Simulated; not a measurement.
## Charge state −1 of V_O in SnO2 (P4_2/mnm)

How does the lattice of SnO2 (P4_2/mnm) respond to V_O at charge −1, and which states lie at the filling edge? The model is a cell of 72 host atoms with 1 O taken out.

Calculated with an electronic-structure code; plane-wave PAW DFT, PBEsol; relaxation and single points of a defect supercell at fixed charge in a uniform background.

## Step 1: Set-up

The cell holds 71 atoms: 24 Sn and 47 O. Cell: a = 9.537 Å, b = 9.538 Å, c = 9.634 Å, α = 90.0°, β = 90.0°, γ = 90.0°. It derives from SnO2 (space group P4_2/mnm). Nearest the centre at fractional (0.403, 0.597, 0.500): Sn25 at 2.07 Å, Sn67 at 2.07 Å, Sn61 at 2.07 Å, O46 at 2.61 Å, O68 at 2.92 Å, O62 at 2.92 Å, O32 at 2.92 Å, O27 at 2.92 Å. The cell carries charge −1.

As a file:

```xyz
71
Lattice="9.5366 0.0000 0.0000 0.0000 9.5379 0.0000 0.0000 0.0000 9.6341" Properties=species:S:1:pos:R:3 pbc="T T T"
Sn    2.3841    2.3845    1.6057
Sn    0.0000    0.0000    0.0000
O     1.4603    1.4609    0.0000
O     3.8444    0.9235    1.6057
O     0.9239    3.8454    1.6057
O     3.3080    3.3080    0.0000
Sn    2.3841    2.3845    4.8171
Sn    0.0000    0.0000    3.2114
O     1.4603    1.4609    3.2114
O     3.8444    0.9235    4.8171
O     0.9239    3.8454    4.8171
O     3.3080    3.3080    3.2114
Sn    2.3841    2.3845    8.0284
Sn    0.0000    0.0000    6.4228
O     1.4603    1.4609    6.4228
O     3.8444    0.9235    8.0284
O     0.9239    3.8454    8.0284
O     3.3080    3.3080    6.4228
Sn    2.3841    7.1534    1.6057
Sn    0.0000    4.7689    0.0000
O     1.4603    6.2299    0.0000
O     3.8444    5.6925    1.6057
O     0.9239    8.6143    1.6057
O     3.3080    8.0770    0.0000
Sn    2.3841    7.1534    4.8171
Sn    0.0000    4.7689    3.2114
O     1.4603    6.2299    3.2114
O     0.9239    8.6143    4.8171
O     3.3080    8.0770    3.2114
Sn    2.3841    7.1534    8.0284
Sn    0.0000    4.7689    6.4228
O     1.4603    6.2299    6.4228
O     3.8444    5.6925    8.0284
O     0.9239    8.6143    8.0284
O     3.3080    8.0770    6.4228
Sn    7.1524    2.3845    1.6057
Sn    4.7683    0.0000    0.0000
O     6.2286    1.4609    0.0000
O     8.6127    0.9235    1.6057
O     5.6921    3.8454    1.6057
O     8.0763    3.3080    0.0000
Sn    7.1524    2.3845    4.8171
Sn    4.7683    0.0000    3.2114
O     6.2286    1.4609    3.2114
O     8.6127    0.9235    4.8171
O     5.6921    3.8454    4.8171
O     8.0763    3.3080    3.2114
Sn    7.1524    2.3845    8.0284
Sn    4.7683    0.0000    6.4228
O     6.2286    1.4609    6.4228
O     8.6127    0.9235    8.0284
O     5.6921    3.8454    8.0284
O     8.0763    3.3080    6.4228
Sn    7.1524    7.1534    1.6057
Sn    4.7683    4.7689    0.0000
O     6.2286    6.2299    0.0000
O     8.6127    5.6925    1.6057
O     5.6921    8.6143    1.6057
O     8.0763    8.0770    0.0000
Sn    7.1524    7.1534    4.8171
Sn    4.7683    4.7689    3.2114
O     6.2286    6.2299    3.2114
O     8.6127    5.6925    4.8171
O     5.6921    8.6143    4.8171
O     8.0763    8.0770    3.2114
Sn    7.1524    7.1534    8.0284
Sn    4.7683    4.7689    6.4228
O     6.2286    6.2299    6.4228
O     8.6127    5.6925    8.0284
O     5.6921    8.6143    8.0284
O     8.0763    8.0770    6.4228
```

Screening for the image-charge correction: ε∞ = (4.60, 4.60, 4.91), ε0 = (13.48, 13.48, 10.41), from a response run on this crystal (DFPT, PBEsol) at that run's own cell.

The cell's shortest repeat is 9.5 Å.

The total moment is held at 1 μB.

## Step 2: Relaxation, PBEsol

Random displacements of about 0.05 Å break the site symmetry at the start, so that the relaxation can reach a distorted minimum if there is one. Forces are taken at one point at (¼, ¼, ¼). The cell holds 1 electron more than the neutral one, with a uniform background that keeps it neutral on the whole. The electron count is odd, so at least one spin is unpaired; this run locks the moment at 1 μB.

The input, qm1_M1.relax/input.yaml:

```yaml
crystal:
  lattice:
    - [4.76829321, 0.0, 0.0]
    - [0.0, 4.76893569, 0.0]
    - [0.0, 0.0, 3.21137958]
  atoms:
    - { symbol: Sn, position: [0.5, 0.5, 0.5] }
    - { symbol: Sn, position: [0.0, 0.0, 0.0] }
    - { symbol: O, position: [0.3062512, 0.30634092, 0.0] }
    - { symbol: O, position: [0.8062512, 0.19365908, 0.5] }
    - { symbol: O, position: [0.1937488, 0.80634092, 0.5] }
    - { symbol: O, position: [0.6937488, 0.69365908, 0.0] }
  supercell: [2, 2, 3]
  defects: [{ vacancy: 27 }]
total_charge: -1
basis:
  ecutwfc: 420
  xc_grid: 2
hamiltonian:
  xc: pbesol
  pseudopotentials: { kind: paw, paw: { folder: soft_1 }, xc_functional: pbe }
kpoints:
  mp_grid: { grid: [1, 1, 1], shift: [0.25, 0.25, 0.25] }
magnetization:
  spin_polarized: true
  initial_magnetization: 1
  spin_locking: { lock_magnetization: hard }
scf:
  occupations: { method: fixed }
  max_iter: 60
output:
  forces: true
  charged_corrections: { epsilon: [4.6, 4.6, 4.91], static_epsilon: [13.48, 13.48, 10.41] }
relax:
  f_tol: 0.02
  max_steps: 80
  random_displacement: { amplitude: 0.05, seed: 6388 }
checkpoint:
  write: "../qm1_M1.relax.run"
  compress: false
  write_wavefunctions: true
  write_every: 100000
```

Launch:

```bash
> dft run input.yaml --threads 4 --pin off --max-ram 15073MiB --backend cpu --events-out ev --progress --plain --runs-dir out
```

Numbers of over 12 decimals in the logs are rounded to 6 here.

Output:

```text
[... repeated set-up lines and file paths are left out, and long positions are rounded to six places ...]
Engine: dft, aarch64-unknown-linux-gnu
Pseudopotentials: kind: paw
Pseudopotential: Sn, paw, valence charge 14, recommended cutoff 420 eV (normal), soft_1/Sn.paw
Pseudopotential: O, paw, valence charge 6, recommended cutoff 420 eV (normal), soft_1/O.paw
Functional definition: PBEsol
  exchange = pbesol_x
  correlation = pbesol_c
Crystal: 71 atoms, lattice volume = 876.309 Å³
Basis set: ecut = 420 eV, 17113 PW (Γ), exchange–correlation on 128×128×144 points (8 copies of the dense FFT grid, shifted against one another)
Bands: 381, of which v1, the nominal top of the filled ones, is band 310 counted from 1 (309 counted from 0)
Symmetry: 1 space group operations
k-points: 1
Non-local potential: Sn, projectors of the file, l = 0: 2, l = 1: 2, l = 2: 2, l = 3: 1
Non-local potential: O, projectors of the file, l = 0: 2, l = 1: 2, l = 2: 1
PAW form: soft (Blöchl's): semilocal exchange-correlation on the pseudo side does not see the compensation charge
PAW frozen core: Sn, regenerated for the run's functional, and the local potential with it (the file was generated under x = pbe(κ = 0.804, μ = 0.219515), c = pbe(β = 0.066725))
PAW frozen core: O, regenerated for the run's functional, and the local potential with it (the file was generated under x = pbe(κ = 0.804, μ = 0.219515), c = pbe(β = 0.066725))
PAW one-centre angular grid: Sn, 590 points (default); XC on 64 Gauss nodes
PAW one-centre angular grid: O, 110 points (default); XC on 64 Gauss nodes
Initial density: superposition of atomic densities (chi_scale 0.1, normalization cell, long waves kept (reshape's long-wave potential 0.27 eV rms))
Starting moments: Σ|m| = 1 μB on 71 of 71 sites
Initial wavefunctions: pseudopotential atomic-orbital guess
Functional: x = pbesol(κ = 0.804, μ = 0.123457), c = pbesol(β = 0.046)
SCF iter   1: F=—  HF=-169149.374700 eV  |F-HF|=—  |Δ(HF+E_count)|=         —  Δρ=3.29e-2 (↑3.20e-2 ↓3.29e-2)  dr2=2.78e1  dr2_m=9.15e-3  M=1.000 μB ∫|m|=1.011 μB  β_m=0.30  ethr=3.10e-3  ⟨swp⟩=4.0  Hψ=2464  notcnv=0  defer=138
preconditioner: auto → Resta (q_TF=auto, 2.575 Å⁻¹)  ε∞=3.5  [insulator: Δε(μ)=0.281 eV  Ē_g=19.749 eV  n_scr=250 (ndim 8)  ℏωp=31.2 eV  f_vac=0.000  ε∞_Penn≈3.5]
spin=Collinear: Resta preconditioning applied to the charge; magnetization (m = ρ↑ − ρ↓) channel mixes plain (no charge-response kernel on spin).
SCF iter   2: F=—  HF=-169145.598591 eV  |F-HF|=—  |Δ(HF+E_count)|=    3.78e0  Δρ=2.22e-2 (↑2.15e-2 ↓2.22e-2)  dr2=1.12e1  dr2_m=4.20e-3  M=1.000 μB ∫|m|=1.015 μB  β_m=0.54  ethr=3.10e-3  ⟨swp⟩=2.0  Hψ=833  notcnv=0  defer=138
SCF iter   3: F=—  HF=-169143.794184 eV  |F-HF|=—  |Δ(HF+E_count)|=    1.80e0  Δρ=5.45e-3 (↑5.34e-3 ↓5.45e-3)  dr2=6.69e-1  dr2_m=4.65e-4  M=1.000 μB ∫|m|=1.033 μB  β_m=0.64  ethr=1.81e-3  ⟨swp⟩=3.0  Hψ=1256  notcnv=0  defer=138
SCF iter   4: F=—  HF=-169143.800085 eV  |F-HF|=—  |Δ(HF+E_count)|=   5.90e-3  Δρ=1.36e-3 (↑1.34e-3 ↓1.36e-3)  dr2=5.69e-2  dr2_m=3.93e-5  M=1.000 μB ∫|m|=1.042 μB  β_m=0.66  ethr=1.08e-4  ⟨swp⟩=2.0  Hψ=834  notcnv=0  defer=139
SCF iter   5: F=—  HF=-169143.812077 eV  |F-HF|=—  |Δ(HF+E_count)|=   1.20e-2  Δρ=8.12e-4 (↑8.12e-4 ↓7.87e-4)  dr2=1.97e-2  dr2_m=6.99e-6  M=1.000 μB ∫|m|=1.043 μB  β_m=0.62  ethr=9.20e-6  ⟨swp⟩=3.0  Hψ=996  notcnv=0  defer=139
SCF iter   6: F=—  HF=-169143.813121 eV  |F-HF|=—  |Δ(HF+E_count)|=   1.04e-3  Δρ=2.29e-4 (↑2.28e-4 ↓2.29e-4)  dr2=1.49e-3  dr2_m=8.20e-7  M=1.000 μB ∫|m|=1.044 μB  β_m=0.78  ethr=3.18e-6  ⟨swp⟩=2.0  Hψ=961  notcnv=0  defer=139
SCF iter   7: F=—  HF=-169143.815674 eV  |F-HF|=—  |Δ(HF+E_count)|=   2.55e-3  Δρ=1.26e-4 (↑1.24e-4 ↓1.26e-4)  dr2=4.70e-4  dr2_m=6.00e-8  M=1.000 μB ∫|m|=1.044 μB  β_m=0.65  ethr=2.41e-7  ⟨swp⟩=2.0  Hψ=1011  notcnv=0  defer=132
SCF iter   8: F=—  HF=-169143.815626 eV  |F-HF|=—  |Δ(HF+E_count)|=   4.83e-5  Δρ=2.73e-5 (↑2.70e-5 ↓2.73e-5)  dr2=2.10e-5  dr2_m=8.78e-9  M=1.000 μB ∫|m|=1.044 μB  β_m=0.75  ethr=7.59e-8  ⟨swp⟩=2.0  Hψ=979  notcnv=0  defer=130
SCF iter   9: F=-169143.815639 eV  HF=-169143.815639 eV  |F-HF|=6.12e-7  |Δ(HF+E_count)|=   1.30e-5  Δρ=1.05e-5 (↑1.04e-5 ↓1.05e-5)  dr2=3.39e-6  dr2_m=5.60e-10  M=1.000 μB ∫|m|=1.044 μB  ethr=1.62e-9  ⟨swp⟩=3.0  Hψ=2008  notcnv=0
SCF 1 converged in 9 iterations: F = -169143.815639 eV  dr2 = 3.39e-6
  greatest PAW one-centre occupation: 0.997 electrons in one spin orbital (limit 2), on the Sn atom at site 36 (counted from 0), in its partial waves of l = 2
relax step   1: F+E_penalty+E_count = -169143.81563858 eV  Δ(F+E_penalty+E_count) = +0.000e0 eV  max|allowed force component| = 2.441e0 eV/Å  Δτ_max = 0.0000 Å  (9 SCF iters, dr2 threshold 1.00e-5 eV, accepted)
[... the SCF cycles and remarks between the steps are left out from here to the last step ...]
relax step   2: F+E_penalty+E_count = -169144.96836147 eV  Δ(F+E_penalty+E_count) = -1.153e0 eV  max|allowed force component| = 5.090e-1 eV/Å  Δτ_max = 0.1075 Å  (6 SCF iters, dr2 threshold 1.00e-4 eV, accepted)
relax step   3: F+E_penalty+E_count = -169145.16328049 eV  Δ(F+E_penalty+E_count) = -1.949e-1 eV  max|allowed force component| = 5.298e-2 eV/Å  Δτ_max = 0.0506 Å  (7 SCF iters, dr2 threshold 1.62e-5 eV, accepted)
relax step   4: F+E_penalty+E_count = -169145.16490548 eV  Δ(F+E_penalty+E_count) = -1.625e-3 eV  max|allowed force component| = 2.496e-2 eV/Å  Δτ_max = 0.0070 Å  (7 SCF iters, accepted)
relax step   5: F+E_penalty+E_count = -169145.16532212 eV  Δ(F+E_penalty+E_count) = -4.166e-4 eV  max|allowed force component| = 2.600e-2 eV/Å  Δτ_max = 0.0033 Å  (6 SCF iters, accepted)
relax step   6: F+E_penalty+E_count = -169145.16568198 eV  Δ(F+E_penalty+E_count) = -3.599e-4 eV  max|allowed force component| = 2.208e-2 eV/Å  Δτ_max = 0.0069 Å  (6 SCF iters, accepted)
SCF iter   1: F=—  HF=-169145.164817 eV  |F-HF|=—  |Δ(HF+E_count)|=         —  Δρ=1.87e-4 (↑1.87e-4 ↓1.83e-4)  dr2=9.96e-4  dr2_m=2.02e-6  M=1.000 μB ∫|m|=1.044 μB  β_m=0.30  ethr=1.26e-6  ⟨swp⟩=5.0  Hψ=1647  notcnv=0  defer=139
SCF iter   2: F=—  HF=-169145.164631 eV  |F-HF|=—  |Δ(HF+E_count)|=   1.86e-4  Δρ=1.17e-4 (↑1.17e-4 ↓1.16e-4)  dr2=3.21e-4  dr2_m=9.42e-7  M=1.000 μB ∫|m|=1.044 μB  β_m=0.48  ethr=1.61e-7  ⟨swp⟩=2.0  Hψ=912  notcnv=0  defer=137
SCF iter   3: F=—  HF=-169145.164541 eV  |F-HF|=—  |Δ(HF+E_count)|=   8.97e-5  Δρ=3.25e-5 (↑3.25e-5 ↓3.06e-5)  dr2=2.04e-5  dr2_m=1.16e-7  M=1.000 μB ∫|m|=1.044 μB  β_m=0.52  ethr=5.19e-8  ⟨swp⟩=2.0  Hψ=1251  notcnv=0  defer=130
SCF iter   4: F=—  HF=-169145.165905 eV  |F-HF|=—  |Δ(HF+E_count)|=   1.36e-3  Δρ=1.40e-5 (↑1.38e-5 ↓1.40e-5)  dr2=4.88e-6  dr2_m=2.79e-8  M=1.000 μB ∫|m|=1.044 μB  β_m=0.73  ethr=3.29e-9  ⟨swp⟩=2.0  Hψ=1251  notcnv=0  defer=130
SCF iter   5: F=—  HF=-169145.165907 eV  |F-HF|=—  |Δ(HF+E_count)|=   1.38e-6  Δρ=5.87e-6 (↑5.87e-6 ↓5.78e-6)  dr2=1.05e-6  dr2_m=2.82e-9  M=1.000 μB ∫|m|=1.044 μB  β_m=0.65  ethr=7.88e-10  ⟨swp⟩=2.0  Hψ=1239  notcnv=0  defer=130
SCF iter   6: F=-169145.165906 eV  HF=-169145.165906 eV  |F-HF|=2.49e-8  |Δ(HF+E_count)|=   1.47e-7  Δρ=1.71e-6 (↑1.71e-6 ↓1.58e-6)  dr2=8.69e-8  dr2_m=5.63e-10  M=1.000 μB ∫|m|=1.044 μB  ethr=1.62e-11  ⟨swp⟩=3.0  Hψ=2837  notcnv=0
SCF 7 converged in 6 iterations: F = -169145.165906 eV  dr2 = 8.69e-8
relax step   7: F+E_penalty+E_count = -169145.16590636 eV  Δ(F+E_penalty+E_count) = -2.244e-4 eV  max|allowed force component| = 1.236e-2 eV/Å  Δτ_max = 0.0075 Å  (6 SCF iters, accepted)
NSCF: frozen V_eff on 1 k-points
the band table was solved once a step of the walk had ended and its energy, with any forces and stress, was formed, with the checks that follow a solve (3318 applications of the Hamiltonian). They found nothing against the state; [...]
SCF converged after 6 iterations
Stability checked in part: among states of this total moment the steps that led to this state did not find it unstable. No probe was made; neither looks for a lower state of another moment (fixed_total_moment; see scf.lower_state_search)
Magnetization: 1.0000 μB (310.0000 up, 309.0000 down)
Absolute magnetization: 1.0331 μB (∫|ρ↑−ρ↓|, with the PAW one-centre terms)
Spin contamination: 0.0003 ħ² per cell (⟨S²⟩ above its minimum at these occupations)
Per-site moments (μB) at R_I (Å): [(0.00958271, 0.851873), (0.00862181, 0.851099), (0.0094399, 0.851168), [... 68 left out ...]
Free energy (F): -169145.165906 eV
Harris-Foulkes:  -169145.165906 eV  (|F-HF|=2.49e-8)
Internal energy: -169145.165906 eV  (E = F + TS)
E sigma→0 (E₀):  -169145.165906 eV
Fermi energy:    11.373330 (↑ 11.373330, ↓ 9.968902) eV
--- Per-component energies (eV) ---
  E_band       = -1639.018610
  E_kinetic    = 12031.367555
  E_local      = -38487.970945  (includes V_loc(G=0)·N_el)
  E_nonlocal   = 6021.944653
  E_hartree    = 17464.235417
  E_xc         = -6305.943227
  E_vxc        = -6190.630588  (∫ρ·V_xc dr)
  E_paw        = -110587.680118  (= ΣΔE_a)
  E_vpaw       = -9942.243974  (= ΣTr[D̂ρ^β])
  E_aug_tail   = 0.045876  (compensation charges beyond the density's cutoff)
  E_ewald      = -49289.659798
  E_core_change = 8.494681  (= ΣΔE_core)
  E_smearing   = -0.000000  (= −TS)
  E_closure    = 0.000000  (closes the sum)
  E_deformation_potential = -17.406813  (in the stress; not in F)
  Σ components = -169145.165906   (vs F -169145.165906, Δ=0.00e0)
--- Forces (eV/Å), atoms counted from 1 ---
  atom   1  Sn     0.00317756     0.00074401    -0.00039630
  atom   2  Sn    -0.00244123     0.00382053     0.00309099
  [... 15 atoms left out ...]
  atom  18  O     -0.00123762     0.00066625    -0.00389783
  [... 6 atoms left out ...]
  atom  25  Sn    -0.00960684     0.00979667    -0.00018751
  [... 1 atom left out ...]
  atom  27  O      0.00093059    -0.00098772     0.00043452
  [... 4 atoms left out ...]
  atom  32  O     -0.00023831    -0.00047327     0.00275423
  [... 2 atoms left out ...]
  atom  35  O      0.00016997    -0.00455959    -0.00133877
  [... 10 atoms left out ...]
  atom  46  O      0.00261676     0.00021261    -0.00033011
  [... 14 atoms left out ...]
  atom  61  Sn    -0.00655732     0.00417927     0.01235747
  atom  62  O      0.00080254     0.00031891    -0.00030258
  [... 4 atoms left out ...]
  atom  67  Sn    -0.00265307    -0.00023222     0.00187495
  atom  68  O      0.00094773    -0.00252382     0.00078959
  [... 3 atoms left out ...]
  max |Σ_I F_I| component: 2.22e-5 eV/Å
--- Charged-cell corrections in eV (Makov–Payne, q = -1.000 e, ε = [13.480, 13.480, 10.410]) ---
  F (periodic)     = -169145.165906  (uncorrected; the corrections below are reported, never added to it)
  E_corr1          = +0.171457  (monopole, q²α_M/2ε̄L, of the cell on which ε is isotropic)
  F Makov-Payne    = -169144.994450  (F + E_corr1; no measured alignment; for a localised charge, not one spread in a band: unchecked)
  no potential alignment in this run, which stands beside a crystal: run the host's input off dft write-host-input, and read the two finished runs by dft place-levels (neither reads a slab, a wire or a sheet, whose cell leaves a vacuum)
--- Band table (eV) ---
  k-point 0 ↑: bands = ["-11.8666", "-11.8439", "-11.8415", "-11.7717", [... 373 left out ...] "19.6810", "19.7592", "19.8142", "19.8298"]
  k-point 0 ↓: bands = ["-11.8589", "-11.8380", "-11.8348", "-11.7633", [... 373 left out ...] "19.7052", "19.7807", "19.8371", "19.8537"]
--- Relaxed structure (7 steps of the walk, 7 accepted, 0 SCFs on fresh bases) ---
  F+E_penalty+E_count = -169145.16590636 eV   max|allowed force component| = 1.236e-2 eV/Å
  atoms:
    - { symbol: Sn, position: [0.249408, 0.250232, 0.166586] }
    - { symbol: Sn, position: [-0.000793, 0.000615, -3.418882593178273e-5] }
    [... 15 atoms left out ...]
    - { symbol: O, position: [0.344383, 0.347536, 0.665342] }
    [... 6 atoms left out ...]
    - { symbol: Sn, position: [0.250735, 0.749130, 0.500046] }
    [... 1 atom left out ...]
    - { symbol: O, position: [0.156826, 0.649136, 0.334100] }
    [... 4 atoms left out ...]
    - { symbol: O, position: [0.156821, 0.649039, 0.665566] }
    [... 2 atoms left out ...]
    - { symbol: O, position: [0.350672, 0.843160, 0.665958] }
    [... 10 atoms left out ...]
    - { symbol: O, position: [0.597650, 0.402103, 0.499957] }
    [... 14 atoms left out ...]
    - { symbol: Sn, position: [0.494692, 0.505204, 0.338045] }
    - { symbol: O, position: [0.652206, 0.655529, 0.334772] }
    [... 4 atoms left out ...]
    - { symbol: Sn, position: [0.494260, 0.505600, 0.661564] }
    - { symbol: O, position: [0.651367, 0.656424, 0.665133] }
    [... 3 atoms left out ...]
```

The job ended after 3.5 min (4 threads of Arm Neoverse V2, shared host; peak memory 3.6 GiB; 14 min of CPU time).

Relaxation path:

| step | energy less that of the first step (eV) | largest force component (eV/Å) |
| --- | --- | --- |
| 1 | 0.0000 | 2.4410 |
| 2 | -1.1527 | 0.5090 |
| 3 | -1.3476 | 0.0530 |
| 4 | -1.3493 | 0.0250 |
| 5 | -1.3497 | 0.0260 |
| 6 | -1.3500 | 0.0221 |
| 7 | -1.3503 | 0.0124 |

The atoms that moved most (Å, from the sites as typed, ahead of the random displacement, the mean shift of all atoms taken out):

| atom | dx | dy | dz | length |
| --- | --- | --- | --- | --- |
| Sn67 | -0.051 | 0.051 | -0.049 | 0.087 |
| Sn61 | -0.047 | 0.047 | 0.045 | 0.081 |
| O32 | 0.039 | -0.042 | -0.011 | 0.058 |
| O27 | 0.039 | -0.041 | 0.007 | 0.057 |
| O29 | 0.041 | -0.038 | 0.011 | 0.057 |
| O52 | -0.020 | 0.024 | -0.047 | 0.057 |
| O35 | 0.040 | -0.037 | -0.007 | 0.055 |
| O40 | -0.022 | 0.019 | 0.046 | 0.054 |

The largest force component ends at 0.0124 eV/Å, within the tolerance of 0.02 eV/Å. The energy fell by 1.35 eV, counted from the randomly displaced start.

Neighbours of the ideal centre at the end:

| atom | distance (Å) |
| --- | --- |
| Sn67 | 1.984 |
| Sn61 | 1.990 |
| Sn25 | 2.055 |
| O46 | 2.625 |
| O29 | 2.882 |
| O32 | 2.883 |
| O27 | 2.885 |
| O35 | 2.886 |
| O68 | 2.908 |
| O12 | 2.909 |
| O62 | 2.914 |
| O18 | 2.916 |

(Part 1 of 3 ends here.)

[Logs are printed without paths, hosts, clocks, repeated set-up lines and the standing remarks that a program may print on its own settings, such as how far it seeks lower states.]

[Hosts, paths, dates, database ids (printed as entryN), source tags and the programs' standing remarks are cut or masked in the printed files.]

[A defect's name tells the site on which it was built; relaxed atoms can leave that site.]

[For some hosts the program warned that the k-mesh of the response run may be too coarse for force constants and the static dielectric constant; such warnings are not shown here.]
